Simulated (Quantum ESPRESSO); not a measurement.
# ZrO2 (Cubic zirconia): band edges against volume, part 2 of 3

How do the gap and the masses of ZrO2 (Cubic zirconia) follow its volume? The cell was relaxed beforehand at this level; its volume lies 2.5 % over that of the starting entry.

Quantum ESPRESSO 7.5; DFT PBE, scalar-relativistic, plane waves, PseudoDojo norm-conserving pseudopotentials, table sr-pbe-0.4.1-standard.

So far, gap (eV): step 4 (band edges, V/V0 = 1) 3.33; step 6 (cell volume -2.0 %) 3.39; step 8 (cell volume +2.0 %) 3.27.

The database entry behind the starting cell differs from later determinations by our own check (about 0.5 % short), so it need not match the best structure at ambient conditions.

## Step 10: Band edges, V/V0 = 0.96

bands.in

```
 &control
  verbosity = 'high'
    calculation='bands',
    prefix='x',
    outdir='./tmp',
    pseudo_dir='./pseudo',
 /
 &system
  nbnd = 21
    ibrav=0,
    nat=3,
    ntyp=2,
    ecutwfc=84.0,
    occupations='smearing',
    smearing='gaussian',
    degauss=0.001,
 /
 &electrons
  diago_full_acc = .true.
  diago_thr_init = 1.0d-9
    conv_thr=1.0d-10,
    mixing_beta=0.7,
    electron_maxstep=100,
 /
ATOMIC_SPECIES
 Zr     91.2240  Zr.upf
 O      15.9990  O.upf
CELL_PARAMETERS angstrom
     0.000000000    2.521744404    2.521744404
     2.521744404    0.000000000    2.521744404
     2.521744404    2.521744404    0.000000000
ATOMIC_POSITIONS crystal
 Zr     0.000000000   0.000000000   0.000000000
 O      0.250000000   0.250000000   0.250000000
 O      0.750000000   0.750000000   0.750000000
K_POINTS crystal
 159
   0.000000000  0.000000000  0.000000000 1
   0.000000000  0.003210785  0.003210785 1
   0.003210785  0.000000000  0.003210785 1
   0.003210785  0.003210785  0.000000000 1
   0.002270368  0.002270368  0.004540735 1
  -0.002270368  0.002270368  0.000000000 1
   0.002270368  0.004540735  0.002270368 1
  -0.002270368  0.000000000  0.002270368 1
      [... 151 more points cut here ...]
```

Run with:

```sh
OMP_NUM_THREADS=1 mpirun -n 8 pw.x -nk 8 -in bands.in > bands.out
```

The program printed:

```text
[banner, memory and clock lines left out]
Program PWSCF v.7.5

     Atomic positions and unit cell read from directory:
     ./tmp/x.save/

     Message from routine setup:
     using ibrav=0 with symmetry is DISCOURAGED, use correct ibrav instead

     G-vector sticks info

     bravais-lattice index     =            0
     lattice parameter (alat)  =       6.7393  a.u.
     unit-cell volume          =     216.4361 (a.u.)^3
     number of atoms/cell      =            3
     number of atomic types    =            2
     number of electrons       =        24.00
[...]
22.3651  22.3654  27.3392  27.3399  27.3399

          k =-0.0000 0.0045 0.0000 (  2741 PWs)   bands (ev):

[...]
22.3651  22.3654  27.3392  27.3399  27.3399

          k = 0.0000-0.0000 0.0045 (  2741 PWs)   bands (ev):

[...]
22.3651  22.3654  27.3392  27.3399  27.3399

     [... levels at further points cut ...]
          k = 0.7333-0.0262-0.0262 (  2810 PWs)   bands (ev):

   -35.2119 -13.9296 -13.3090 -13.3024  -4.1972  -3.3212   6.6391   9.4592
     9.4758  11.1232  11.1484  12.6414  16.5973  17.5646  18.8035  20.1748
    20.2038  26.0759  27.0277  29.3680  30.0152

     XML data file, pseudopotentials, collected wavefunctions
```

Elapsed: 9.9 s, on 8 MPI ranks of Arm Neoverse V1, shared host; peak memory 0.23 GiB.

Principal masses from central differences at 0.008 and 0.03 1/Å; none where several bands meet, where no mass tensor could be fitted or where the gap at the point is too small for a parabola; 0.04 and 0.08 1/Å away from Γ, extrapolated to zero step, since the plane-wave count jumps with k. Band extrema:

| band | point | k1 | k2 | k3 | valleys in the zone | degeneracy | E - E_VBM (eV) | direct gap there (eV) | m1 (m_e) | m2 (m_e) | m3 (m_e) | DOS mass of one valley (m_e) | conductivity mass (m_e) | non-parabolicity (1/eV) |
| --- | --- | --- | --- | --- | --- | --- | --- | --- | --- | --- | --- | --- | --- | --- |
| conduction | Γ | 0 | 0 | 0 | 1 | 2 | 3.442 | 3.983 | - | - | - | - | - | - |
| conduction | X | 0 | 0.5 | 0.5 | 3 | 1 | 3.902 | 3.902 | 1.12 | 1.12 | 1.6 | 1.26 | 1.24 | - |
| valence | X | 0 | 0.5 | 0.5 | 3 | 1 | 0 | 3.902 | 0.278 | 3.1 | 3.1 | 1.39 | 0.706 | - |

The gap is 3.442 eV, +114 meV against the first member of the series.

## Step 11: Cell, V/V0 = 1.04

The cell differs from the one that the last finished run ended in (a 3.566 → 3.663 Å, b 3.566 → 3.663 Å, c 3.566 → 3.663 Å).

scf.in

```
 &control
    calculation='scf',
    prefix='x',
    outdir='./tmp',
    pseudo_dir='./pseudo',
    tprnfor=.true.,
    tstress=.true.,
 /
 &system
    ibrav=0,
    nat=3,
    ntyp=2,
    ecutwfc=84.0,
    occupations='smearing',
    smearing='gaussian',
    degauss=0.001,
 /
 &electrons
    conv_thr=1.0d-10,
    mixing_beta=0.7,
    electron_maxstep=100,
 /
ATOMIC_SPECIES
 Zr     91.2240  Zr.upf
 O      15.9990  O.upf
CELL_PARAMETERS angstrom
     0.000000000    2.589932435    2.589932435
     2.589932435    0.000000000    2.589932435
     2.589932435    2.589932435    0.000000000
ATOMIC_POSITIONS crystal
 Zr     0.000000000   0.000000000   0.000000000
 O      0.250000000   0.250000000   0.250000000
 O      0.750000000   0.750000000   0.750000000
K_POINTS automatic
 6 6 6 0 0 0
```

Run with:

```sh
OMP_NUM_THREADS=1 mpirun -n 8 pw.x -nk 8 -in scf.in > scf.out
```

The program printed:

```text
[banner, memory and clock lines left out]
Program PWSCF v.7.5

     Message from routine setup:
     using ibrav=0 with symmetry is DISCOURAGED, use correct ibrav instead

     G-vector sticks info

     bravais-lattice index     =            0
     lattice parameter (alat)  =       6.9215  a.u.
     unit-cell volume          =     234.4725 (a.u.)^3
     number of atoms/cell      =            3
     number of atomic types    =            2
[...]
Total force =     0.000000     Total SCF correction =     0.000000

     Computing stress (Cartesian axis) and pressure

          total   stress  (Ry/bohr**3)                   (kbar)     P=      -85.22
  -0.00057930  -0.00000000   0.00000000          -85.22       -0.00        0.00
  -0.00000000  -0.00057930  -0.00000000           -0.00      -85.22       -0.00
   0.00000000  -0.00000000  -0.00057930            0.00       -0.00      -85.22

     XML data file, charge density, pseudopotentials, collected wavefunctions
[key lines of the parts left out:]
!    total energy              =    -167.81106398 Ry
the Fermi energy is    13.0851 ev
convergence has been achieved in  16 iterations
```

The job ended after 4.7 s (8 MPI ranks; peak memory 0.23 GiB; 37 s of CPU time).

The pressure is -8.52 GPa.

The run ends at a pressure of -8.52 GPa.

## Step 12: Band edges, V/V0 = 1.04

bands.in

```
 &control
  verbosity = 'high'
    calculation='bands',
    prefix='x',
    outdir='./tmp',
    pseudo_dir='./pseudo',
 /
 &system
  nbnd = 21
    ibrav=0,
    nat=3,
    ntyp=2,
    ecutwfc=84.0,
    occupations='smearing',
    smearing='gaussian',
    degauss=0.001,
 /
 &electrons
  diago_full_acc = .true.
  diago_thr_init = 1.0d-9
    conv_thr=1.0d-10,
    mixing_beta=0.7,
    electron_maxstep=100,
 /
ATOMIC_SPECIES
 Zr     91.2240  Zr.upf
 O      15.9990  O.upf
CELL_PARAMETERS angstrom
     0.000000000    2.589932435    2.589932435
     2.589932435    0.000000000    2.589932435
     2.589932435    2.589932435    0.000000000
ATOMIC_POSITIONS crystal
 Zr     0.000000000   0.000000000   0.000000000
 O      0.250000000   0.250000000   0.250000000
 O      0.750000000   0.750000000   0.750000000
K_POINTS crystal
 159
   0.000000000  0.000000000  0.000000000 1
   0.000000000  0.003297604  0.003297604 1
   0.003297604  0.000000000  0.003297604 1
   0.003297604  0.003297604  0.000000000 1
   0.002331758  0.002331758  0.004663517 1
  -0.002331758  0.002331758  0.000000000 1
   0.002331758  0.004663517  0.002331758 1
  -0.002331758  0.000000000  0.002331758 1
      [... 151 more points cut here ...]
```

Run with:

```sh
OMP_NUM_THREADS=1 mpirun -n 8 pw.x -nk 8 -in bands.in > bands.out
```

The program printed:

```text
[banner, memory and clock lines left out]
Program PWSCF v.7.5

     Atomic positions and unit cell read from directory:
     ./tmp/x.save/

     Message from routine setup:
     using ibrav=0 with symmetry is DISCOURAGED, use correct ibrav instead

     G-vector sticks info

     bravais-lattice index     =            0
     lattice parameter (alat)  =       6.9215  a.u.
     unit-cell volume          =     234.4725 (a.u.)^3
     number of atoms/cell      =            3
     number of atomic types    =            2
     number of electrons       =        24.00
[...]
20.1173  20.1175  25.3954  25.3961  25.3961

          k = 0.0000 0.0047-0.0000 (  3083 PWs)   bands (ev):

[...]
20.1173  20.1175  25.3954  25.3961  25.3961

          k =-0.0000 0.0000 0.0047 (  3083 PWs)   bands (ev):

[...]
20.1173  20.1175  25.3954  25.3961  25.3961

     [... levels at further points cut ...]
          k = 0.7340-0.0269-0.0269 (  3032 PWs)   bands (ev):

   -36.9129 -15.3403 -14.9128 -14.9081  -5.2101  -4.6804   5.8040   8.3073
     8.3233   9.9435   9.9665  11.3489  15.0154  15.8423  16.7974  18.1907
    18.2203  23.9476  24.8984  26.6469  28.0055

     XML data file, pseudopotentials, collected wavefunctions
```

Wall time 13 s (8 MPI ranks); peak memory 0.23 GiB.

Principal masses from central differences at 0.008 and 0.03 1/Å; none where several bands meet, where no mass tensor could be fitted or where the gap at the point is too small for a parabola; 0.04 and 0.08 1/Å away from Γ, extrapolated to zero step, since the plane-wave count jumps with k. Band extrema:

| band | point | k1 | k2 | k3 | valleys in the zone | degeneracy | E - E_VBM (eV) | direct gap there (eV) | m1 (m_e) | m2 (m_e) | m3 (m_e) | DOS mass of one valley (m_e) | conductivity mass (m_e) | non-parabolicity (1/eV) |
| --- | --- | --- | --- | --- | --- | --- | --- | --- | --- | --- | --- | --- | --- | --- |
| conduction | Γ | 0 | 0 | 0 | 1 | 2 | 3.217 | 3.729 | - | - | - | - | - | - |
| conduction | X | 0 | 0.5 | 0.5 | 3 | 1 | 3.615 | 3.615 | 1.19 | 1.19 | 1.83 | 1.37 | 1.35 | - |
| valence | X | 0 | 0.5 | 0.5 | 3 | 1 | 0 | 3.615 | 0.279 | 3.3 | 3.3 | 1.45 | 0.717 | - |

The gap is 3.217 eV, -112 meV against the first member of the series.

## Step 13: Cell, V/V0 = 0.94

The cell differs from the one that the last finished run ended in (a 3.663 → 3.541 Å, b 3.663 → 3.541 Å, c 3.663 → 3.541 Å).

scf.in, as its differences from that of step 11:

```diff
@@ -26,5 +26,5 @@
 CELL_PARAMETERS angstrom
-     0.000000000    2.589932435    2.589932435
-     2.589932435    0.000000000    2.589932435
-     2.589932435    2.589932435    0.000000000
+     0.000000000    2.504109251    2.504109251
+     2.504109251    0.000000000    2.504109251
+     2.504109251    2.504109251    0.000000000
 ATOMIC_POSITIONS crystal
```

Run with:

```sh
OMP_NUM_THREADS=1 mpirun -n 8 pw.x -nk 8 -in scf.in > scf.out
```

The program printed:

```text
[banner, memory and clock lines left out]
Program PWSCF v.7.5

     Message from routine setup:
     using ibrav=0 with symmetry is DISCOURAGED, use correct ibrav instead

     G-vector sticks info

     bravais-lattice index     =            0
     lattice parameter (alat)  =       6.6922  a.u.
     unit-cell volume          =     211.9271 (a.u.)^3
     number of atoms/cell      =            3
     number of atomic types    =            2
[...]
Total force =     0.000000     Total SCF correction =     0.000000

     Computing stress (Cartesian axis) and pressure

          total   stress  (Ry/bohr**3)                   (kbar)     P=      167.16
   0.00113636   0.00000000   0.00000000          167.16        0.00        0.00
   0.00000000   0.00113636   0.00000000            0.00      167.16        0.00
   0.00000000   0.00000000   0.00113636            0.00        0.00      167.16

     XML data file, charge density, pseudopotentials, collected wavefunctions
[key lines of the parts left out:]
!    total energy              =    -167.80639370 Ry
the Fermi energy is    15.8591 ev
convergence has been achieved in  12 iterations
```

Run time: 2.9 s. Hardware: 8 MPI ranks; peak memory 0.23 GiB; 22 s of CPU time.

The pressure is 16.72 GPa.

The run ends at a pressure of 16.72 GPa.

## Step 14: Band edges, V/V0 = 0.94

bands.in

```
 &control
  verbosity = 'high'
    calculation='bands',
    prefix='x',
    outdir='./tmp',
    pseudo_dir='./pseudo',
 /
 &system
  nbnd = 21
    ibrav=0,
    nat=3,
    ntyp=2,
    ecutwfc=84.0,
    occupations='smearing',
    smearing='gaussian',
    degauss=0.001,
 /
 &electrons
  diago_full_acc = .true.
  diago_thr_init = 1.0d-9
    conv_thr=1.0d-10,
    mixing_beta=0.7,
    electron_maxstep=100,
 /
ATOMIC_SPECIES
 Zr     91.2240  Zr.upf
 O      15.9990  O.upf
CELL_PARAMETERS angstrom
     0.000000000    2.504109251    2.504109251
     2.504109251    0.000000000    2.504109251
     2.504109251    2.504109251    0.000000000
ATOMIC_POSITIONS crystal
 Zr     0.000000000   0.000000000   0.000000000
 O      0.250000000   0.250000000   0.250000000
 O      0.750000000   0.750000000   0.750000000
K_POINTS crystal
 159
   0.000000000  0.000000000  0.000000000 1
   0.000000000  0.003188331  0.003188331 1
   0.003188331  0.000000000  0.003188331 1
   0.003188331  0.003188331  0.000000000 1
   0.002254490  0.002254490  0.004508981 1
  -0.002254490  0.002254490  0.000000000 1
   0.002254490  0.004508981  0.002254490 1
  -0.002254490  0.000000000  0.002254490 1
      [... 151 more points cut here ...]
```

Run with:

```sh
OMP_NUM_THREADS=1 mpirun -n 8 pw.x -nk 8 -in bands.in > bands.out
```

The program printed:

```text
[banner, memory and clock lines left out]
Program PWSCF v.7.5

     Atomic positions and unit cell read from directory:
     ./tmp/x.save/

     Message from routine setup:
     using ibrav=0 with symmetry is DISCOURAGED, use correct ibrav instead

     G-vector sticks info

     bravais-lattice index     =            0
     lattice parameter (alat)  =       6.6922  a.u.
     unit-cell volume          =     211.9271 (a.u.)^3
     number of atoms/cell      =            3
     number of atomic types    =            2
     number of electrons       =        24.00
[...]
22.9833  22.9836  27.8722  27.8729  27.8729

          k = 0.0000 0.0045-0.0000 (  2733 PWs)   bands (ev):

[...]
22.9833  22.9836  27.8722  27.8729  27.8729

          k =-0.0000 0.0000 0.0045 (  2733 PWs)   bands (ev):

[...]
22.9833  22.9836  27.8722  27.8729  27.8729

     [... levels at further points cut ...]
          k = 0.7331-0.0260-0.0260 (  2772 PWs)   bands (ev):

   -34.7498 -13.5585 -12.8764 -12.8691  -3.9207  -2.9336   6.8693   9.7813
     9.7981  11.4471  11.4729  12.9965  17.0295  18.0349  19.3567  20.7181
    20.7468  26.6503  27.6209  30.1144  30.4682

     XML data file, pseudopotentials, collected wavefunctions
```

Run time: 9.6 s. Hardware: 8 MPI ranks; peak memory 0.23 GiB; 76 s of CPU time.

Principal masses from central differences at 0.008 and 0.03 1/Å; none where several bands meet, where no mass tensor could be fitted or where the gap at the point is too small for a parabola; 0.04 and 0.08 1/Å away from Γ, extrapolated to zero step, since the plane-wave count jumps with k. Band extrema:

| band | point | k1 | k2 | k3 | valleys in the zone | degeneracy | E - E_VBM (eV) | direct gap there (eV) | m1 (m_e) | m2 (m_e) | m3 (m_e) | DOS mass of one valley (m_e) | conductivity mass (m_e) | non-parabolicity (1/eV) |
| --- | --- | --- | --- | --- | --- | --- | --- | --- | --- | --- | --- | --- | --- | --- |
| conduction | Γ | 0 | 0 | 0 | 1 | 2 | 3.5 | 4.048 | - | - | - | - | - | - |
| conduction | X | 0 | 0.5 | 0.5 | 3 | 1 | 3.979 | 3.979 | 1.1 | 1.1 | 1.55 | 1.24 | 1.22 | - |
| valence | X | 0 | 0.5 | 0.5 | 3 | 1 | 0 | 3.979 | 0.278 | 3.06 | 3.06 | 1.37 | 0.705 | - |

The gap is 3.500 eV, +171 meV against the first member of the series.

## Step 15: Cell, V/V0 = 1.06

The cell differs from the one that the last finished run ended in (a 3.541 → 3.686 Å, b 3.541 → 3.686 Å, c 3.541 → 3.686 Å).

scf.in, as its differences from that of step 13:

```diff
@@ -26,5 +26,5 @@
 CELL_PARAMETERS angstrom
-     0.000000000    2.504109251    2.504109251
-     2.504109251    0.000000000    2.504109251
-     2.504109251    2.504109251    0.000000000
+     0.000000000    2.606429264    2.606429264
+     2.606429264    0.000000000    2.606429264
+     2.606429264    2.606429264    0.000000000
 ATOMIC_POSITIONS crystal
```

Run with:

```sh
OMP_NUM_THREADS=1 mpirun -n 8 pw.x -nk 8 -in scf.in > scf.out
```

The program printed:

```text
[banner, memory and clock lines left out]
Program PWSCF v.7.5

     Message from routine setup:
     using ibrav=0 with symmetry is DISCOURAGED, use correct ibrav instead

     G-vector sticks info

     bravais-lattice index     =            0
     lattice parameter (alat)  =       6.9656  a.u.
     unit-cell volume          =     238.9816 (a.u.)^3
     number of atoms/cell      =            3
     number of atomic types    =            2
[...]
Total force =     0.000000     Total SCF correction =     0.000000

     Computing stress (Cartesian axis) and pressure

          total   stress  (Ry/bohr**3)                   (kbar)     P=     -121.70
  -0.00082733  -0.00000000   0.00000000         -121.70       -0.00        0.00
  -0.00000000  -0.00082733   0.00000000           -0.00     -121.70        0.00
   0.00000000   0.00000000  -0.00082733            0.00        0.00     -121.70

     XML data file, charge density, pseudopotentials, collected wavefunctions
[key lines of the parts left out:]
!    total energy              =    -167.80789594 Ry
the Fermi energy is    12.5891 ev
convergence has been achieved in  17 iterations
```

Wall time 5 s (8 MPI ranks); peak memory 0.23 GiB; 39 s of CPU time.

The pressure is -12.17 GPa.

The run ends at a pressure of -12.17 GPa.

## Step 16: Band edges, V/V0 = 1.06

bands.in

```
 &control
  verbosity = 'high'
    calculation='bands',
    prefix='x',
    outdir='./tmp',
    pseudo_dir='./pseudo',
 /
 &system
  nbnd = 21
    ibrav=0,
    nat=3,
    ntyp=2,
    ecutwfc=84.0,
    occupations='smearing',
    smearing='gaussian',
    degauss=0.001,
 /
 &electrons
  diago_full_acc = .true.
  diago_thr_init = 1.0d-9
    conv_thr=1.0d-10,
    mixing_beta=0.7,
    electron_maxstep=100,
 /
ATOMIC_SPECIES
 Zr     91.2240  Zr.upf
 O      15.9990  O.upf
CELL_PARAMETERS angstrom
     0.000000000    2.606429264    2.606429264
     2.606429264    0.000000000    2.606429264
     2.606429264    2.606429264    0.000000000
ATOMIC_POSITIONS crystal
 Zr     0.000000000   0.000000000   0.000000000
 O      0.250000000   0.250000000   0.250000000
 O      0.750000000   0.750000000   0.750000000
K_POINTS crystal
 159
   0.000000000  0.000000000  0.000000000 1
   0.000000000  0.003318609  0.003318609 1
   0.003318609  0.000000000  0.003318609 1
   0.003318609  0.003318609  0.000000000 1
   0.002346611  0.002346611  0.004693222 1
  -0.002346611  0.002346611  0.000000000 1
   0.002346611  0.004693222  0.002346611 1
  -0.002346611  0.000000000  0.002346611 1
      [... 151 more points cut here ...]
```

Run with:

```sh
OMP_NUM_THREADS=1 mpirun -n 8 pw.x -nk 8 -in bands.in > bands.out
```

The program printed:

```text
[banner, memory and clock lines left out]
Program PWSCF v.7.5

     Atomic positions and unit cell read from directory:
     ./tmp/x.save/

     Message from routine setup:
     using ibrav=0 with symmetry is DISCOURAGED, use correct ibrav instead

     G-vector sticks info

     bravais-lattice index     =            0
     lattice parameter (alat)  =       6.9656  a.u.
     unit-cell volume          =     238.9816 (a.u.)^3
     number of atoms/cell      =            3
     number of atomic types    =            2
     number of electrons       =        24.00
[...]
19.6057  19.6059  24.9513  24.9521  24.9521

          k = 0.0000 0.0047-0.0000 (  3119 PWs)   bands (ev):

[...]
19.6057  19.6059  24.9513  24.9521  24.9521

          k =-0.0000 0.0000 0.0047 (  3119 PWs)   bands (ev):

[...]
19.6057  19.6059  24.9513  24.9521  24.9521

     [... levels at further points cut ...]
          k = 0.7342-0.0271-0.0271 (  3108 PWs)   bands (ev):

   -37.3045 -15.6745 -15.2845 -15.2801  -5.4425  -4.9794   5.6141   8.0491
     8.0649   9.6744   9.6969  11.0542  14.6527  15.4475  16.3420  17.7371
    17.7668  23.4541  24.4200  26.0278  27.5332

     XML data file, pseudopotentials, collected wavefunctions
```

Wall time 13 s (8 MPI ranks); peak memory 0.23 GiB.

Principal masses from central differences at 0.008 and 0.03 1/Å; none where several bands meet, where no mass tensor could be fitted or where the gap at the point is too small for a parabola; 0.04 and 0.08 1/Å away from Γ, extrapolated to zero step, since the plane-wave count jumps with k. Band extrema:

| band | point | k1 | k2 | k3 | valleys in the zone | degeneracy | E - E_VBM (eV) | direct gap there (eV) | m1 (m_e) | m2 (m_e) | m3 (m_e) | DOS mass of one valley (m_e) | conductivity mass (m_e) | non-parabolicity (1/eV) |
| --- | --- | --- | --- | --- | --- | --- | --- | --- | --- | --- | --- | --- | --- | --- |
| conduction | Γ | 0 | 0 | 0 | 1 | 2 | 3.162 | 3.668 | - | - | - | - | - | - |
| conduction | X | 0 | 0.5 | 0.5 | 3 | 1 | 3.547 | 3.547 | 1.21 | 1.21 | 1.89 | 1.4 | 1.37 | - |
| valence | X | 0 | 0.5 | 0.5 | 3 | 1 | 0 | 3.547 | 0.28 | 3.37 | 3.37 | 1.47 | 0.721 | - |

The gap is 3.162 eV, -167 meV against the first member of the series.

(Continued in part 3 of 3.)

[Launcher and loader lines and one remark on files are left out of these logs.]

[Logs are printed without paths, hosts, clocks, repeated set-up lines and the standing remarks that a program may print on its own settings, such as how far it seeks lower states.]

[Hosts, paths, dates, database ids (printed as entryN), source tags and the programs' standing remarks are cut or masked in the printed files.]
